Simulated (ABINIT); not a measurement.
# SnS2 (Berndtite-2T): G0W0 with and without spin-orbit coupling

Is the spin-orbit change of the gap of SnS2 (Berndtite-2T) the same in DFT and in GW?

Method: PBE and many-body steps on it, plane waves, in ABINIT 10.8.3.

The database entry behind the starting cell differs from later determinations by our own check (c about 0.5 % short), so it need not match the best structure at ambient conditions.

## (1) Set-up

The structure is trigonal, space group P-3m1 (No. 164). The conventional cell has a = 3.639 Å, b = 3.639 Å, c = 5.868 Å, α = 90.00°, β = 90.00°, γ = 120.00°. Nearest to Sn lie 6 S at 2.56 Å. S has 3 Sn at 2.56 Å nearest. Farther neighbours and most contacts between anions are not listed.

The cell and positions come from the Crystallography Open Database and are kept as given unless a step says otherwise.

## (2) Empty states on the mesh, 3×3×2 mesh, 120 bands

This step: ABINIT 10.8.3; DFT, PBE, plane waves, norm-conserving pseudopotentials.

The sums over transitions need many empty states on a uniform mesh; this step solves for them.

Contents of run.abi:

```
acell 3*1.0 Angstrom
rprim 
  3.639000000016 -0.000000000004 0.000000000000
  -1.819500000005 3.151466444388 0.000000000000
  0.000000000000 0.000000000000 5.868000000000
ntypat 2
znucl 50 16
natom 3
typat 1 2 2
xred 
  0.000000000000 0.000000000000 0.000000000000
  0.333333333333 0.666666666667 0.250000000000
  0.666666666667 0.333333333333 0.750000000000
pp_dirpath "pseudos"
pseudos "Sn.upf, S.upf"
ecut 38
ngkpt 3 3 2
nshiftk 1
shiftk 0 0 0
kptopt 1
chksymbreak 0
iscf -2
irdden 1
istwfk *1
nband 120
nbdbuf 10
tolwfr 1e-09
nstep 60
prtvol 0
indata_prefix "in"
outdata_prefix "out"
tmpdata_prefix "tmp"
```

On the command line:

```console
OMP_NUM_THREADS=1 mpirun -n 4 abinit run.abi > log
```

Numbers of over 12 decimals in the logs are rounded to 6 here.

Log:

```text
.Version 10.8.3 of ABINIT. v10.8.2 released Aug 2026.

 Symmetries : space group P-3 m 1 (#164); Bravais hP (primitive hexag.)
[... echo of the input left out ...]
== DATASET  1 ==================================================================
-   mpi_nproc: 4, omp_nthreads: 1 (-1 if OMP is not activated)

--- !DatasetInfo
iteration_state: {dtset: 1, }
dimensions: {natom: 3, nkpt: 6, mband: 120, nsppol: 1, nspinor: 1, nspden: 1, mpw: 5155, }
cutoff_energies: {ecut:  38.0, pawecutdg:  -1.0, }
[...]
2.36636    2.36636    2.40646    2.40646    2.43447    2.55460    2.56626    2.58404
   2.58404    2.61287    2.61289    2.61303    2.61735    2.65074    2.65232    2.66122
 prteigrs : prtvol=0 or 1, do not print more k-points.

== END DATASET(S) ==============================================================
================================================================================

 -outvars: echo values of variables after computation  --------
            nband         120
             nkpt           6
          spgroup         164
 [... the other variables as echoed above ...]

 Calculation completed.
```

The job ended after 33 s (4 MPI ranks of Arm Neoverse V2, shared host; peak memory 0.33 GiB).

Numbers from this step:

```yaml
gap: 1.903 eV
k_of_the_valence_top: 0, 0, 0
k_of_the_conduction_bottom: 0.3333, 0, 0.5
least_direct_gap: 1.967 eV
k_points_computed: 6
lowest_point_of_the_top_converged_band_above_the_valence_top: 61.9903 eV
```

On this mesh the gap is 1.903 eV.

The density comes from a self-consistent run that is not shown.

## (3) Screening, 3×3×2 mesh, 110 bands, screening to 133.3 eV

The RPA dielectric matrix is built and inverted for each q.

This step: RPA screening on PBE, plane waves, norm-conserving pseudopotentials.

Changes to run.abi since step 2:

```diff
@@ -21,10 +21,11 @@
 chksymbreak 0
-iscf -2
-irdden 1
 istwfk *1
-nband 120
-nbdbuf 10
-tolwfr 1e-09
-nstep 60
-prtvol 0
+occopt 1
+irdwfk 1
+optdriver 3
+nband 110
+ecuteps 4.9
+inclvkb 0
+awtr 1
+symchi 1
 indata_prefix "in"
```

Log:

```text
.Version 10.8.3 of ABINIT. v10.8.2 released Aug 2026.

 Symmetries : space group P-3 m 1 (#164); Bravais hP (primitive hexag.)
[... echo of the input left out ...]
== DATASET  1 ==================================================================
-   mpi_nproc: 4, omp_nthreads: 1 (-1 if OMP is not activated)

--- !DatasetInfo
iteration_state: {dtset: 1, }
dimensions: {natom: 3, nkpt: 6, mband: 110, nsppol: 1, nspinor: 1, nspden: 1, mpw: 5155, }
cutoff_energies: {ecut:  38.0, pawecutdg:  -1.0, }
electrons: {nelect:   3.40000000E+01, charge:   0.00000000E+00, occopt:   1.00000000E+00, tsmear:   1.00000000E-02, }

 SCREENING: Calculation of the susceptibility and dielectric matrices

 Based on a program developped by R.W. Godby, V. Olevano, G. Onida, and L. Reining.
 Incorporated in ABINIT by V. Olevano, G.-M. Rignanese, and M. Torrent.
.Using double precision arithmetic ; gwpc =  8

[... cell and pseudopotentials left out ...]
--------------------------------------------------------------------------------

 ==== K-mesh for the wavefunctions ====
 Number of points in the irreducible wedge :     6
[... list of points left out ...]
 Together with 12 symmetry operations and time-reversal symmetry
 yields    18 points in the full Brillouin Zone.

 ==== Q-mesh for the screening function ====
 Number of points in the irreducible wedge :     6
[... list of points left out ...]
 Together with 12 symmetry operations and time-reversal symmetry
 yields    18 points in the full Brillouin Zone.

 setmesh: FFT mesh size selected  =    24x   24x   45
          total number of points  =        25920

 vcoul_init : cutoff-mode = AUXILIARY_FUNCTION
 q-points for optical limit:   1
     1)      0.000010    0.000020    0.000030

- screening: taking advantage of time-reversal symmetry
- Maximum band index for partially occupied states nbvw = 17
- Remaining bands to be divided among processors   nbcw = 93
- Number of bands treated by each node ~23

 Number of electrons calculated from density =   34.0000; Expected =   34.0000
 average of density, n =  0.074868
 r_s =    1.4719
 omega_plasma =   26.3939 [eV]

 calculating chi0 at frequencies [eV] :
  1    0.000000E+00    0.000000E+00
  2    0.000000E+00    2.639395E+01

--------------------------------------------------------------------------------
  q-point number  1        q = ( 0.000000, 0.000000, 0.000000) [r.l.u.]
--------------------------------------------------------------------------------
[... chi0 elements left out ...]
 For q-point:  0.000010 0.000020 0.000030
  dielectric constant =  12.2728
  dielectric constant without local fields =  14.4271

  Average fulfillment of the sum rule on Im[epsilon] for q-point    1 :     59.74  [%]
[... wings left out ...]
  q-point number  2        q = ( 0.333333, 0.000000, 0.000000) [r.l.u.]
--------------------------------------------------------------------------------
[... chi0 elements left out ...]
  Average fulfillment of the sum rule on Im[epsilon] for q-point    2 :     64.58  [%]

 [... 4 further q-points ...]
```

It took 13 s on 4 MPI ranks; peak memory 0.72 GiB; 54 s of CPU time.

This step gave:

```yaml
eps_infinity_with_local_fields_on_this_mesh_along_the_program_s_q_direction: 12.27
the_same_without_local_fields: 14.43
plasma_frequency: 26.39 eV
plane_waves_in_the_screening_matrix: 245
```

Local fields lower ε∞ by 15 %. On a Γ-centred mesh this coarse the value itself is usually too large, while a short band sum pulls it down.

## (4) Scalar-relativistic

The self-energy is evaluated for the states that the input lists, and the levels follow from it, in one-shot runs by the linearised quasiparticle equation.

This step: G0W0 on PBE, plane waves, norm-conserving pseudopotentials.

Changes to run.abi since step 3:

```diff
@@ -24,8 +24,19 @@
 irdwfk 1
-optdriver 3
+optdriver 4
 nband 110
+gwcalctyp 0
+ecutsigx 38
+symsigma 1
+nkptgw 3
+kptgw 
+  0.0000000000 0.0000000000 0.0000000000
+  0.3333333333 0.0000000000 0.5000000000
+  0.0000000000 0.0000000000 0.5000000000
+bdgw 
+  15 19
+  16 19
+  16 19
 ecuteps 4.9
-inclvkb 0
-awtr 1
-symchi 1
+irdscr 1
+ppmodel 1
 indata_prefix "in"
```

Log:

```text
.Version 10.8.3 of ABINIT. v10.8.2 released Aug 2026.

 Symmetries : space group P-3 m 1 (#164); Bravais hP (primitive hexag.)
[... echo of the input left out ...]
== DATASET  1 ==================================================================
-   mpi_nproc: 4, omp_nthreads: 1 (-1 if OMP is not activated)

--- !DatasetInfo
iteration_state: {dtset: 1, }
dimensions: {natom: 3, nkpt: 6, mband: 110, nsppol: 1, nspinor: 1, nspden: 1, mpw: 5155, }
cutoff_energies: {ecut:  38.0, pawecutdg:  -1.0, }
electrons: {nelect:   3.40000000E+01, charge:   0.00000000E+00, occopt:   1.00000000E+00, tsmear:   1.00000000E-02, }

 SIGMA: Calculation of the GW corrections

 Based on a program developped by R.W. Godby, V. Olevano, G. Onida, and L. Reining.
 Incorporated in ABINIT by V. Olevano, G.-M. Rignanese, and M. Torrent.
.Using double precision arithmetic ; gwpc =  8

[... cell and pseudopotentials left out ...]
--------------------------------------------------------------------------------

 ==== K-mesh for the wavefunctions ====
 Number of points in the irreducible wedge :     6
[... list of points left out ...]
 Together with 12 symmetry operations and time-reversal symmetry
 yields    18 points in the full Brillouin Zone.

 ==== Q-mesh for screening function ====
 Number of points in the irreducible wedge :     6
[... list of points left out ...]
 Together with 12 symmetry operations and time-reversal symmetry
 yields    18 points in the full Brillouin Zone.

 vcoul_init : cutoff-mode = AUXILIARY_FUNCTION
 q-points for optical limit:   1
     1)      0.000010    0.000020    0.000030
 setmesh: FFT mesh size selected  =    36x   36x   64
          total number of points  =        82944

 Number of electrons calculated from density =   34.0000; Expected =   34.0000
 average of density, n =  0.074868
 r_s =    1.4719
 omega_plasma =   26.3939 [eV]

 === KS Band Gaps ===
  >>>> For spin  1
   Minimum direct gap =   1.9668 [eV], located at k-point      :   0.0000  0.0000  0.0000
   Fundamental gap    =   1.9035 [eV], Top of valence bands at :   0.0000  0.0000  0.0000
                                       Bottom of conduction at :   0.3333  0.0000  0.5000
 SIGMA fundamental parameters:
 PLASMON POLE MODEL  1
 number of plane-waves for SigmaX                 5155
 number of plane-waves for SigmaC and W            245
 number of plane-waves for wavefunctions          5155
 number of bands                                   110
 number of independent spin polarizations            1
 number of spinorial components                      1
 number of k-points in IBZ                           6
 number of q-points in IBZ                           6
 number of symmetry operations                      12
 number of k-points in BZ                           18
 number of q-points in BZ                           18
 number of frequencies for dSigma/dE                 9
 frequency step for dSigma/dE [eV]                0.25
 number of omega for Sigma on real axis              0
 max omega for Sigma on real axis  [eV]           0.00
 zcut for avoiding poles [eV]                     0.10

 EPSILON^-1 parameters (SCR file):
 dimension of the eps^-1 matrix on file            245
 dimension of the eps^-1 matrix used               245
 number of plane-waves for wavefunctions          5155
 number of bands                                   110
 number of q-points in IBZ                           6
 number of frequencies                               2
 number of real frequencies                          1
 number of imag frequencies                          1

 matrix elements of self-energy operator (all in [eV])

 Perturbative Calculation

--- !SelfEnergy_ee
iteration_state: {dtset: 1, }
kpoint     : [   0.000,    0.000,    0.000, ]
spin       : 1
KS_gap     :    1.967
QP_gap     :    2.862
Delta_QP_KS:    0.895
data: !SigmaeeData |
     Band     E0 <VxcDFT>   SigX SigC(E0)      Z dSigC/dE  Sig(E)    E-E0       E
       15   4.476 -13.684 -16.341   2.247   0.774  -0.292 -14.002  -0.317   4.158
       16   4.476 -13.684 -16.341   2.247   0.774  -0.292 -14.002  -0.317   4.158
       17   4.862 -13.523 -16.120   2.162   0.775  -0.290 -13.860  -0.336   4.525
       18   6.828 -13.103  -8.858  -3.549   0.801  -0.248 -12.545   0.559   7.387
       19   8.516 -10.943  -6.247  -4.143   0.813  -0.230 -10.493   0.450   8.966

--- !SelfEnergy_ee
iteration_state: {dtset: 1, }
kpoint     : [   0.333,    0.000,    0.500, ]
spin       : 1
KS_gap     :    2.444
QP_gap     :    3.330
Delta_QP_KS:    0.886
data: !SigmaeeData |
     Band     E0 <VxcDFT>   SigX SigC(E0)      Z dSigC/dE  Sig(E)    E-E0       E
       16   3.792 -12.736 -15.637   2.360   0.776  -0.289 -13.155  -0.419   3.372
[...]
--- !SelfEnergy_ee
iteration_state: {dtset: 1, }
kpoint     : [   0.000,    0.000,    0.500, ]
spin       : 1
KS_gap     :    3.371
QP_gap     :    4.345
Delta_QP_KS:    0.974
data: !SigmaeeData |
     Band     E0 <VxcDFT>   SigX SigC(E0)      Z dSigC/dE  Sig(E)    E-E0       E
[...]
17   4.615 -13.802 -16.412   2.212   0.775  -0.290 -14.111  -0.309   4.306
       18   7.986 -13.896  -9.397  -3.663   0.796  -0.256 -13.231   0.666   8.652
       19   8.596 -11.147  -6.403  -4.172   0.810  -0.234 -10.683   0.464   9.060

== END DATASET(S) ==============================================================
================================================================================

 -outvars: echo values of variables after computation  --------
           etotal      0.0000000000E+00
            nband         110
             nkpt           6
          spgroup         164
 [... the other variables as echoed above ...]

 Calculation completed.
```

The job ended after 9.8 s (4 MPI ranks; peak memory 0.71 GiB).

Numbers from this step:

```yaml
g0w0_gap_on_the_points_computed: 2.776 eV
starting_gap_on_the_mesh: 1.903 eV
k_of_the_valence_top: 0, 0, 0
k_of_the_conduction_bottom: 0.3333, 0, 0.5
z_at_the_valence_top: 0.775
z_at_the_conduction_bottom: 0.799
least_direct_g0w0_gap_on_the_computed_points: 2.862 eV
```

The gap on the mesh goes from 1.90 eV to 2.78 eV, a correction of +0.87 eV.

## (5) Empty states on the mesh, 3×3×2 mesh, 242 bands

This step: DFT, PBE with spin-orbit coupling, plane waves, norm-conserving pseudopotentials.

Changes to run.abi since step 4:

```diff
@@ -16,2 +16,3 @@
 ecut 38
+nspinor 2
 ngkpt 3 3 2
@@ -21,22 +22,10 @@
 chksymbreak 0
+iscf -2
+irdden 1
 istwfk *1
-occopt 1
-irdwfk 1
-optdriver 4
-nband 110
-gwcalctyp 0
-ecutsigx 38
-symsigma 1
-nkptgw 3
-kptgw 
-  0.0000000000 0.0000000000 0.0000000000
-  0.3333333333 0.0000000000 0.5000000000
-  0.0000000000 0.0000000000 0.5000000000
-bdgw 
-  15 19
-  16 19
-  16 19
-ecuteps 4.9
-irdscr 1
-ppmodel 1
+nband 242
+nbdbuf 22
+tolwfr 1e-09
+nstep 60
+prtvol 0
 indata_prefix "in"
```

Log:

```text
.Version 10.8.3 of ABINIT. v10.8.2 released Aug 2026.

 Symmetries : space group P-3 m 1 (#164); Bravais hP (primitive hexag.)
[... echo of the input left out ...]
== DATASET  1 ==================================================================
-   mpi_nproc: 4, omp_nthreads: 1 (-1 if OMP is not activated)

--- !DatasetInfo
iteration_state: {dtset: 1, }
dimensions: {natom: 3, nkpt: 6, mband: 242, nsppol: 1, nspinor: 2, nspden: 1, mpw: 5155, }
cutoff_energies: {ecut:  38.0, pawecutdg:  -1.0, }
[...]
2.58757    2.58757    2.61291    2.61291    2.61335    2.61335    2.61345    2.61345
   2.61762    2.61762    2.65014    2.65014    2.65131    2.65131    2.66097    2.66097
   2.66168    2.66168
 prteigrs : prtvol=0 or 1, do not print more k-points.

== END DATASET(S) ==============================================================
================================================================================

 -outvars: echo values of variables after computation  --------
            nband         242
             nkpt           6
          spgroup         164
 [... the other variables as echoed above ...]

 Calculation completed.
```

Wall time 3.7 min (4 MPI ranks); peak memory 0.53 GiB.

This step gave:

```yaml
gap: 1.900 eV
k_of_the_valence_top: 0, 0, 0
k_of_the_conduction_bottom: 0.3333, 0, 0.5
least_direct_gap: 1.966 eV
k_points_computed: 6
lowest_point_of_the_top_converged_band_above_the_valence_top: 61.9794 eV
```

On this mesh the gap is 1.900 eV.

The density comes from a self-consistent run that is not shown, made with spin-orbit coupling and fully relativistic files.

## (6) Screening, 3×3×2 mesh, 220 bands, screening to 133.3 eV

This step: RPA screening on PBE with spin-orbit coupling, plane waves, norm-conserving pseudopotentials.

Changes to run.abi since step 5:

```diff
@@ -22,10 +22,11 @@
 chksymbreak 0
-iscf -2
-irdden 1
 istwfk *1
-nband 242
-nbdbuf 22
-tolwfr 1e-09
-nstep 60
-prtvol 0
+occopt 1
+irdwfk 1
+optdriver 3
+nband 220
+ecuteps 4.9
+inclvkb 0
+awtr 1
+symchi 1
 indata_prefix "in"
```

Log:

```text
.Version 10.8.3 of ABINIT. v10.8.2 released Aug 2026.

 Symmetries : space group P-3 m 1 (#164); Bravais hP (primitive hexag.)
[... echo of the input left out ...]
== DATASET  1 ==================================================================
-   mpi_nproc: 4, omp_nthreads: 1 (-1 if OMP is not activated)

--- !DatasetInfo
iteration_state: {dtset: 1, }
dimensions: {natom: 3, nkpt: 6, mband: 220, nsppol: 1, nspinor: 2, nspden: 1, mpw: 5155, }
cutoff_energies: {ecut:  38.0, pawecutdg:  -1.0, }
electrons: {nelect:   3.40000000E+01, charge:   0.00000000E+00, occopt:   1.00000000E+00, tsmear:   1.00000000E-02, }

 SCREENING: Calculation of the susceptibility and dielectric matrices

 Based on a program developped by R.W. Godby, V. Olevano, G. Onida, and L. Reining.
 Incorporated in ABINIT by V. Olevano, G.-M. Rignanese, and M. Torrent.
.Using double precision arithmetic ; gwpc =  8

[... cell and pseudopotentials left out ...]
--------------------------------------------------------------------------------

 ==== K-mesh for the wavefunctions ====
 Number of points in the irreducible wedge :     6
[... list of points left out ...]
 Together with 12 symmetry operations and time-reversal symmetry
 yields    18 points in the full Brillouin Zone.

 ==== Q-mesh for the screening function ====
 Number of points in the irreducible wedge :     6
[... list of points left out ...]
 Together with 12 symmetry operations and time-reversal symmetry
 yields    18 points in the full Brillouin Zone.

 setmesh: FFT mesh size selected  =    24x   24x   45
          total number of points  =        25920

 vcoul_init : cutoff-mode = AUXILIARY_FUNCTION
 q-points for optical limit:   1
     1)      0.000010    0.000020    0.000030

- screening: taking advantage of time-reversal symmetry
- Maximum band index for partially occupied states nbvw = 34
- Remaining bands to be divided among processors   nbcw = 186
- Number of bands treated by each node ~46

 Number of electrons calculated from density =   34.0000; Expected =   34.0000
 average of density, n =  0.074868
 r_s =    1.4719
 omega_plasma =   26.3939 [eV]

 calculating chi0 at frequencies [eV] :
  1    0.000000E+00    0.000000E+00
  2    0.000000E+00    2.639395E+01

--------------------------------------------------------------------------------
  q-point number  1        q = ( 0.000000, 0.000000, 0.000000) [r.l.u.]
--------------------------------------------------------------------------------
[... chi0 elements left out ...]
 For q-point:  0.000010 0.000020 0.000030
  dielectric constant =  12.2887
  dielectric constant without local fields =  14.4465

  Average fulfillment of the sum rule on Im[epsilon] for q-point    1 :     59.78  [%]
[... wings left out ...]
  q-point number  2        q = ( 0.333333, 0.000000, 0.000000) [r.l.u.]
--------------------------------------------------------------------------------
[... chi0 elements left out ...]
  Average fulfillment of the sum rule on Im[epsilon] for q-point    2 :     64.62  [%]

 [... 4 further q-points ...]
```

Elapsed: 1.9 min, on 4 MPI ranks; peak memory 2.1 GiB; 7.6 min of CPU time.

Numbers from this step:

```yaml
eps_infinity_with_local_fields_on_this_mesh_along_the_program_s_q_direction: 12.29
the_same_without_local_fields: 14.45
plasma_frequency: 26.39 eV
plane_waves_in_the_screening_matrix: 245
```

(Continued in part 2 of 2.)

[Paths, hosts, dates, memory and timing lines, banners, echoed tables and standing remarks are left out of the program output.]

[Logs are printed without paths, hosts, clocks, repeated set-up lines and the standing remarks that a program may print on its own settings, such as how far it seeks lower states.]

[Runs of the session that timed out or met a known fault of the program may be left out.]

[Hosts, paths, dates, database ids (printed as entryN), source tags and the programs' standing remarks are cut or masked in the printed files.]

[G0W0 gaps are taken among the corrected bands and points alone; a level outside them can change the order at an edge.]

[Where the unnamed code stands beside ABINIT at settings called matched, ABINIT's density can come from a denser mesh and the files from another edition; pairs whose starting gaps differed by over 0.03 eV were left out, so agreement reads better than it is.]
